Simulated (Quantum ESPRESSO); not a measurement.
# BaO (Fm-3m): phonons by level of theory, part 3 of 4

Aim: how far do the phonons of BaO (Fm-3m) hang on the functional and the potentials?

Quantum ESPRESSO 7.5; DFT LDA, scalar-relativistic, plane waves, PseudoDojo norm-conserving pseudopotentials.

So far, mean static dielectric tensor (ions relaxed, fixed cell): step 6 (modes with the sum rule) 73.7.

The database entry behind the starting cell differs from later determinations by our own check (0.1 to 0.3 % short, probably kX units), so it need not match the best structure at ambient conditions.

### 9. Self-consistent run for the response, PBE, PseudoDojo NC

Level of this step: DFT PBE, scalar-relativistic, plane waves, PseudoDojo norm-conserving pseudopotentials (Quantum ESPRESSO).

File scf.in:

```
 &control
    calculation='scf',
    prefix='x',
    outdir='./tmp',
    pseudo_dir='./pseudo',
    tprnfor=.true.,
    tstress=.true.,
 /
 &system
    ibrav=0,
    nat=2,
    ntyp=2,
    ecutwfc=84.0,
    occupations='fixed',
    nbnd=10,
 /
 &electrons
    conv_thr=1.0d-12,
    mixing_beta=0.7,
    electron_maxstep=100,
 /
ATOMIC_SPECIES
 Ba    137.3270  Ba.upf
 O      15.9990  O.upf
CELL_PARAMETERS angstrom
     0.000000000    2.795431471    2.795431471
     2.795431471    0.000000000    2.795431471
     2.795431471    2.795431471    0.000000000
ATOMIC_POSITIONS crystal
 Ba     0.000000000   0.000000000   0.000000000
 O      0.500000000   0.500000000   0.500000000
K_POINTS automatic
 8 8 8 0 0 0
```

Started as:

```bash
$ OMP_NUM_THREADS=1 mpirun -n 4 pw.x -nk 4 -in scf.in > scf.out
```

The log of the run:

```text
[banners, grids, parts of the stress and lines that vanish by symmetry left out]
[banner, memory and clock lines left out]
Program PWSCF v.7.5

[...]
kinetic-energy cutoff     =      84.0000  Ry
     charge density cutoff     =     336.0000  Ry
     scf convergence threshold =      1.0E-12
[...]
Exchange-correlation= PBE
                           (   1   4   3   4   0   0   0)
[...]
48 Sym. Ops., with inversion, found
[...]
number of k points=    29
[...]
End of self-consistent calculation
[...]
highest occupied, lowest unoccupied level (ev):     8.2935   10.3939
!    total energy              =     -89.46070754 Ry
[...]
convergence has been achieved in  19 iterations
[...]
atom    1 type  1   force =    -0.00000000    0.00000000   -0.00000000
     atom    2 type  2   force =    -0.00000000    0.00000000    0.00000000
     Total force =     0.000000     Total SCF correction =     0.000000
[...]
total   stress  (Ry/bohr**3)                   (kbar)     P=       -0.14
[...]
XML data file, charge density, pseudopotentials, collected wavefunctions
```

The job ended after 22 s (4 MPI ranks of Intel Xeon at 2.70GHz, shared host; 87 s of CPU time).

This step gave:

- pressure: -0.01400 GPa

### 10. Zone-centre response, PBE, PseudoDojo NC

It starts from a fresh copy of the ground state of step 9.

File ph.in:

```
phonons
 &inputph
    prefix='x',
    outdir='./tmp',
    fildyn='g.dyn',
    tr2_ph=1.0d-18,
    epsil=.true.,
 /
0.000000000000 0.000000000000 0.000000000000
```

Started as:

```bash
$ OMP_NUM_THREADS=1 mpirun -n 4 ph.x -nk 4 -in ph.in > ph.out
```

The log of the run:

```text
[banners, grids, parts of the stress and lines that vanish by symmetry left out]
[banner, memory and clock lines left out]
Program PHONON v.7.5

[...]
Exchange-correlation= PBE
                           (   1   4   3   4   0   0   0)
[...]
kinetic-energy cut-off    =      84.0000  Ry
     charge density cut-off    =     336.0000  Ry
     convergence threshold     =      1.0E-18
[...]
Exchange-correlation= PBE
                           (   1   4   3   4   0   0   0)
[...]
q = (   0.0000000   0.0000000   0.0000000 )
     49 Sym.Ops. (with q -> -q+G )
     G cutoff =  475.0124  (  30731 G-vectors)     FFT grid: ( 45, 45, 45)
     number of k points=    29
[...]
Mode symmetry, O_h (m-3m)  point group:
[...]
Dielectric constant
[...]
End of electric fields calculation
          Dielectric constant in cartesian axis
          (       4.216026317       0.000000000      -0.000000000 )
[...]
Ey  (        0.00000        2.73021        0.00000 )
      Ez  (        0.00000        0.00000        2.73021 )
           atom    2  O     Mean Z*:       -2.73082
      Ex  (       -2.73082        0.00000        0.00000 )
      Ey  (        0.00000       -2.73082        0.00000 )
      Ez  (        0.00000        0.00000       -2.73082 )
          Effective charges Sum: Mean:       -0.00061
[...]
Effective charges (d Force / dE) in cartesian axis with asr applied:
           atom    1  Ba    Mean Z*:        2.73051
[...]
atom    2  O     Mean Z*:       -2.73051
[...]
q = (    0.000000000   0.000000000   0.000000000 )
[...]
freq (    1) =      -0.114306 [THz] =      -3.812850 [cm-1]
     freq (    2) =      -0.114306 [THz] =      -3.812850 [cm-1]
     freq (    3) =      -0.114306 [THz] =      -3.812850 [cm-1]
     freq (    4) =       2.437910 [THz] =      81.319921 [cm-1]
     freq (    5) =       2.437910 [THz] =      81.319921 [cm-1]
     freq (    6) =       2.437910 [THz] =      81.319921 [cm-1]
[...]
Mode symmetry, O_h (m-3m)  point group:
     freq (   1-   3) =         -3.8  [cm-1]   --> T_1u G_15  G_4- I
     freq (   4-   6) =         81.3  [cm-1]   --> T_1u G_15  G_4- I
```

It took 2.7 min on 4 MPI ranks; 11 min of CPU time.

Read from the output:

| Quantity | Value |
| --- | --- |
| miss of the charge sum rule | 6.10e-4 e |
| largest acoustic frequency at the zone centre before the sum rule | -3.81 cm⁻¹ |
| highest optical zone-centre mode (no LO-TO term) | 81.32 cm⁻¹ |
| lowest optical zone-centre mode | 81.32 cm⁻¹ |
| mean high-frequency dielectric constant | 4.216 |
| largest Born charge in size (third of the trace) | 2.731 e |

Born charge (rows field, columns displacement), before the sum rule (e), principal values of the symmetric part by kind of site:

```
atom  atoms with these values    low  middle   high   mean
 Ba1                        1   2.73    2.73   2.73   2.73
  O2                        1  -2.73   -2.73  -2.73  -2.73
```

In full for O2:

```
-2.73  0.00  0.00
 0.00 -2.73  0.00
 0.00  0.00 -2.73
```

The acoustic modes at Γ come out as far as 3.8 cm⁻¹ from zero, where they should vanish, a small numerical error; the Born charges miss their sum rule by 6.1e-4 e, which is good.

### 11. Zone-centre analysis, PBE, PseudoDojo NC

File dynmat.in:

```
 &input
    fildyn='g.dyn',
    asr='simple',
    fileig='dynmat.eig',
    lperm=.true.,
 /
```

Started as:

```bash
$ dynmat.x -in dynmat.in > dynmat.out
```

The log of the run:

```text
[banners, grids, parts of the stress and lines that vanish by symmetry left out]
[banner, memory and clock lines left out]
Program DYNMAT v.7.5

     Reading Dynamical Matrix from file g.dyn
     ...Force constants read
     ...epsilon and Z* read
     A direction for q was not specified:TO-LO splitting will be absent

     Polarizability (A^3 units)
     multiply by 0.482623 for Clausius-Mossotti correction
        11.181145    0.000000   -0.000000
         0.000000   11.181145   -0.000000
[...]
IR activities are in (D/A)^2/amu units

# mode   [cm-1]    [THz]      IR
    1      0.00    0.0000    0.0000
    2      0.00    0.0000    0.0000
    3      0.00    0.0000    0.0000
    4     82.03    2.4591   12.0040
    5     82.03    2.4591   12.0040
    6     82.03    2.4591   12.0040

Electronic dielectric permittivity tensor (relative, adimensional)
[...]
... with zone-center polar mode contributions
[...]
0.000000   91.308286    0.000000
         0.000000    0.000000   91.308286
```

Run time: 0.69 s. Hardware: 1 thread.

Numbers from this step:

```
highest optical zone-centre mode (no LO-TO term) : 82.03 cm⁻¹
lowest optical zone-centre mode                  : 82.03 cm⁻¹
mean static dielectric constant                  : 91.31
```

Unit eigenvectors of the mass-weighted matrix after the sum rule; no LO-TO term. The modes at Γ (shares of kinetic energy by element, %):

```
mode  frequency (cm⁻¹)  symmetry  Ba %  O %
   1               0.0  acoustic    90   10
   2               0.0  acoustic    90   10
   3               0.0  acoustic    90   10
   4              82.0       T1u    10   90
   5              82.0       T1u    10   90
   6              82.0       T1u    10   90
```

With PBE and PseudoDojo NC the highest optical mode lies at 82 cm⁻¹, -16.1 % from the first level, in a cell 7.8 % larger.

### 12. A frozen mode, PBE, PseudoDojo NC

The atoms are moved along one mode, by 0.015 Å at most in any Cartesian component, and the restoring forces give its frequency without the response code: a check of the response kernel of this functional.

File frozen.in:

```
 &control
    calculation='scf',
    prefix='x',
    outdir='./tmp',
    pseudo_dir='./pseudo',
    tprnfor=.true.,
 /
 &system
    ibrav=0,
    nat=2,
    ntyp=2,
    ecutwfc=84.0,
    occupations='fixed',
    nbnd=10,
 /
 &electrons
    conv_thr=1.0d-11,
    mixing_beta=0.7,
    electron_maxstep=100,
 /
ATOMIC_SPECIES
 Ba    137.3270  Ba.upf
 O      15.9990  O.upf
CELL_PARAMETERS angstrom
     0.000000000    2.795431471    2.795431471
     2.795431471    0.000000000    2.795431471
     2.795431471    2.795431471    0.000000000
ATOMIC_POSITIONS crystal
 Ba     0.000312542  -0.000312542  -0.000312542
 O      0.497317051   0.502682949   0.502682949
K_POINTS automatic
 8 8 8 0 0 0
```

Started as:

```bash
$ OMP_NUM_THREADS=1 mpirun -n 4 pw.x -nk 4 -in frozen.in > frozen.out
```

The log of the run:

```text
[banners, grids, parts of the stress and lines that vanish by symmetry left out]
[banner, memory and clock lines left out]
Program PWSCF v.7.5

     Message from routine setup:
     using ibrav=0 with symmetry is DISCOURAGED, use correct ibrav instead

     G-vector sticks info

     bravais-lattice index     =            0
     lattice parameter (alat)  =       7.4707  a.u.
     unit-cell volume          =     294.8310 (a.u.)^3
     number of atoms/cell      =            2
     number of atomic types    =            2
     number of electrons       =        16.00
     number of Kohn-Sham states=           10
     kinetic-energy cutoff     =      84.0000  Ry
     charge density cutoff     =     336.0000  Ry
     scf convergence threshold =      1.0E-11
     mixing beta               =       0.7000
     number of iterations used =            8  plain     mixing
     Exchange-correlation= PBE
                           (   1   4   3   4   0   0   0)

     celldm(1)=   7.470724  celldm(2)=   0.000000  celldm(3)=   0.000000
     celldm(4)=   0.000000  celldm(5)=   0.000000  celldm(6)=   0.000000

     crystal axes: (cart. coord. in units of alat)
               a(1) = (   0.000000   0.707107   0.707107 )
               a(2) = (   0.707107   0.000000   0.707107 )
               a(3) = (   0.707107   0.707107   0.000000 )

     reciprocal axes: (cart. coord. in units 2 pi/alat)
               b(1) = ( -0.707107  0.707107  0.707107 )
               b(2) = (  0.707107 -0.707107  0.707107 )
               b(3) = (  0.707107  0.707107 -0.707107 )

     PseudoPot. # 1 for Ba read from file:
     ./pseudo/Ba.upf
     Pseudo is Norm-conserving + core correction, Zval = 10.0
     Using radial grid of 1958 points,  6 beta functions with:
                l(1) =   0
                l(2) =   0
                l(3) =   1
                l(4) =   1
                l(5) =   2
                l(6) =   2

     PseudoPot. # 2 for O  read from file:
     ./pseudo/O.upf
     Pseudo is Norm-conserving + core correction, Zval =  6.0
     Using radial grid of  936 points,  5 beta functions with:
                l(1) =   0
                l(2) =   0
                l(3) =   1
                l(4) =   1
                l(5) =   2

     atomic species   valence    mass     pseudopotential
     Ba               10.00   137.32700     Ba( 1.00)
     O                 6.00    15.99900     O ( 1.00)

      8 Sym. Ops. (no inversion) found

   Cartesian axes

     site n.     atom                  positions (alat units)
         1        Ba     tau(   1) = (  -0.0004420   0.0000000  -0.0000000  )
         2        O      tau(   2) = (   0.7109010   0.7071068   0.7071068  )

     number of k points=    59
                       cart. coord. in units 2pi/alat
        k(    1) = (   0.0000000   0.0000000   0.0000000), wk =   0.0039062
        k(    2) = (   0.0883883   0.0883883  -0.0883883), wk =   0.0312500
        k(    3) = (   0.1767767   0.1767767  -0.1767767), wk =   0.0312500
        [... further k-points left out ...]

     Dense  grid:    30731 G-vectors     FFT dimensions: (  45,  45,  45)

     Initial potential from superposition of free atoms

     starting charge      15.9834, renormalised to      16.0000
     Starting wfcs are    9 randomized atomic wfcs +    1 random wfcs

     per-process dynamical memory:    31.9 Mb

     Self-consistent Calculation

     iteration #  1     ecut=    84.00 Ry     beta= 0.70
     Davidson diagonalization with overlap
     ethr =  1.00E-02,  avg # of iterations =  5.7

     total energy              =     -89.06098690 Ry
     estimated scf accuracy    <       0.74504992 Ry

     iteration #  2     ecut=    84.00 Ry     beta= 0.70
     Davidson diagonalization with overlap
     ethr =  4.66E-03,  avg # of iterations =  4.1

     total energy              =     -88.77802381 Ry
     estimated scf accuracy    <       3.80735683 Ry

     iteration #  3     ecut=    84.00 Ry     beta= 0.70
     Davidson diagonalization with overlap
     ethr =  4.66E-03,  avg # of iterations =  3.0

     total energy              =     -89.46675691 Ry
     estimated scf accuracy    <       0.03667368 Ry

     iteration #  4     ecut=    84.00 Ry     beta= 0.70
     Davidson diagonalization with overlap
     ethr =  2.29E-04,  avg # of iterations =  2.5

     total energy              =     -89.44910997 Ry
     estimated scf accuracy    <       0.04023090 Ry

     iteration #  5     ecut=    84.00 Ry     beta= 0.70
     Davidson diagonalization with overlap
     ethr =  2.29E-04,  avg # of iterations =  2.7

     total energy              =     -89.46297388 Ry
     estimated scf accuracy    <       0.01331276 Ry

     iteration #  6     ecut=    84.00 Ry     beta= 0.70
     Davidson diagonalization with overlap
     ethr =  8.32E-05,  avg # of iterations =  1.4

     total energy              =     -89.45951487 Ry
     estimated scf accuracy    <       0.01205990 Ry

     iteration #  7     ecut=    84.00 Ry     beta= 0.70
     Davidson diagonalization with overlap
     ethr =  7.54E-05,  avg # of iterations =  1.9

     total energy              =     -89.46052181 Ry
     estimated scf accuracy    <       0.00071994 Ry

     iteration #  8     ecut=    84.00 Ry     beta= 0.70
     Davidson diagonalization with overlap
     ethr =  4.50E-06,  avg # of iterations =  4.4

     total energy              =     -89.46070321 Ry
     estimated scf accuracy    <       0.00000326 Ry

     iteration #  9     ecut=    84.00 Ry     beta= 0.70
     Davidson diagonalization with overlap
     ethr =  2.04E-08,  avg # of iterations =  4.1

     total energy              =     -89.46069515 Ry
     estimated scf accuracy    <       0.00001511 Ry

     iteration # 10     ecut=    84.00 Ry     beta= 0.70
     Davidson diagonalization with overlap
     ethr =  2.04E-08,  avg # of iterations =  4.7

     total energy              =     -89.46069782 Ry
     estimated scf accuracy    <       0.00006464 Ry

     iteration # 11     ecut=    84.00 Ry     beta= 0.70
     Davidson diagonalization with overlap
     ethr =  2.04E-08,  avg # of iterations =  3.8

     total energy              =     -89.46070387 Ry
     estimated scf accuracy    <       0.00000271 Ry

     iteration # 12     ecut=    84.00 Ry     beta= 0.70
     Davidson diagonalization with overlap
     ethr =  1.69E-08,  avg # of iterations =  1.6

     total energy              =     -89.46070390 Ry
     estimated scf accuracy    <       0.00000066 Ry

     iteration # 13     ecut=    84.00 Ry     beta= 0.70
     Davidson diagonalization with overlap
     ethr =  4.11E-09,  avg # of iterations =  2.0

     total energy              =     -89.46070391 Ry
     estimated scf accuracy    <       0.00000015 Ry

     iteration # 14     ecut=    84.00 Ry     beta= 0.70
     Davidson diagonalization with overlap
     ethr =  9.40E-10,  avg # of iterations =  2.1

     total energy              =     -89.46070393 Ry
     estimated scf accuracy    <          4.4E-09 Ry

     iteration # 15     ecut=    84.00 Ry     beta= 0.70
     Davidson diagonalization with overlap
     ethr =  2.74E-11,  avg # of iterations =  3.9

     total energy              =     -89.46070393 Ry
     estimated scf accuracy    <          3.1E-09 Ry

     iteration # 16     ecut=    84.00 Ry     beta= 0.70
     Davidson diagonalization with overlap
     ethr =  1.92E-11,  avg # of iterations =  2.0

     End of self-consistent calculation

          k = 0.0000 0.0000 0.0000 (  3839 PWs)   bands (ev):

   -17.6106  -6.5961  -2.1621  -2.1621  -2.1620   7.9870   7.9870   7.9873
    11.7428  13.0228

          k = 0.0884 0.0884-0.0884 (  3789 PWs)   bands (ev):

   -17.5788  -6.6932  -2.1971  -2.1794  -2.1782   7.6677   7.8062   7.8071
    12.3650  12.8860

     [... levels at further k-points left out ...]

     highest occupied, lowest unoccupied level (ev):     8.2938   10.3940

!    total energy              =     -89.46070393 Ry
     estimated scf accuracy    <          2.5E-13 Ry

     The total energy is the sum of the following terms:
     one-electron contribution =     -10.99099499 Ry
     hartree contribution      =      14.74163204 Ry
     xc contribution           =     -21.81655587 Ry
     ewald contribution        =     -71.39478512 Ry

     convergence has been achieved in  16 iterations

     Forces acting on atoms (cartesian axes, Ry/au):

     atom    1 type  1   force =     0.00023094   -0.00000000    0.00000000
     atom    2 type  2   force =    -0.00023094    0.00000000   -0.00000000

     Total force =     0.000327     Total SCF correction =     0.000000

     XML data file, charge density, pseudopotentials, collected wavefunctions
```

The job ended after 23 s (4 MPI ranks; 89 s of CPU time).

Numbers from this step:

```yaml
frequency_from_the_forces: 82 cm⁻¹
frequency_from_linear_response: 82 cm⁻¹
```

The forces give 82.0 cm⁻¹ against 82.0 cm⁻¹ from linear response after the sum rule and 81.3 cm⁻¹ before it.

### 13. The LO-TO splitting (0 0 1)

File dynmat.in:

```
 &input
    fildyn='g.dyn',
    asr='simple',
    fileig='dynmat.eig',
    q(1)=0.0,
    q(2)=0.0,
    q(3)=1.0,
 /
```

Started as:

```bash
$ dynmat.x -in dynmat.in > dynmat.out
```

The log of the run:

```text
[banner, memory and clock lines left out]
Program DYNMAT v.7.5

     Reading Dynamical Matrix from file g.dyn
     ...Force constants read
     ...epsilon and Z* read

     Polarizability (A^3 units)
     multiply by 0.482623 for Clausius-Mossotti correction
        11.181145    0.000000   -0.000000
         0.000000   11.181145   -0.000000
        -0.000000   -0.000000   11.181145

     IR activities are in (D/A)^2/amu units

# mode   [cm-1]    [THz]      IR
    1      0.00    0.0000    0.0000
    2      0.00    0.0000    0.0000
    3      0.00    0.0000    0.0000
    4     82.03    2.4591   12.0040
    5     82.03    2.4591   12.0040
    6    381.74   11.4442   12.0040
```

The job ended after 0.69 s (1 thread).

Read from the output:

* highest mode moved by the LO-TO term: 381.7 cm⁻¹

Zone-centre frequencies as printed; negative means imaginary. Modes:

```
mode  frequency (cm⁻¹)
   1                 0
   2                 0
   3                 0
   4             82.03
   5             82.03
   6             381.7
```

The field moves one mode, from 82 to 382 cm⁻¹; the others stay.

[end of part 3 of 4]

[Host names and launcher messages were left out of these logs when they were recorded.]

[Logs are printed without paths, hosts, clocks, repeated set-up lines and the standing remarks that a program may print on its own settings, such as how far it seeks lower states.]

[Hosts, paths, dates, database ids (printed as entryN), source tags and the programs' standing remarks are cut or masked in the printed files.]
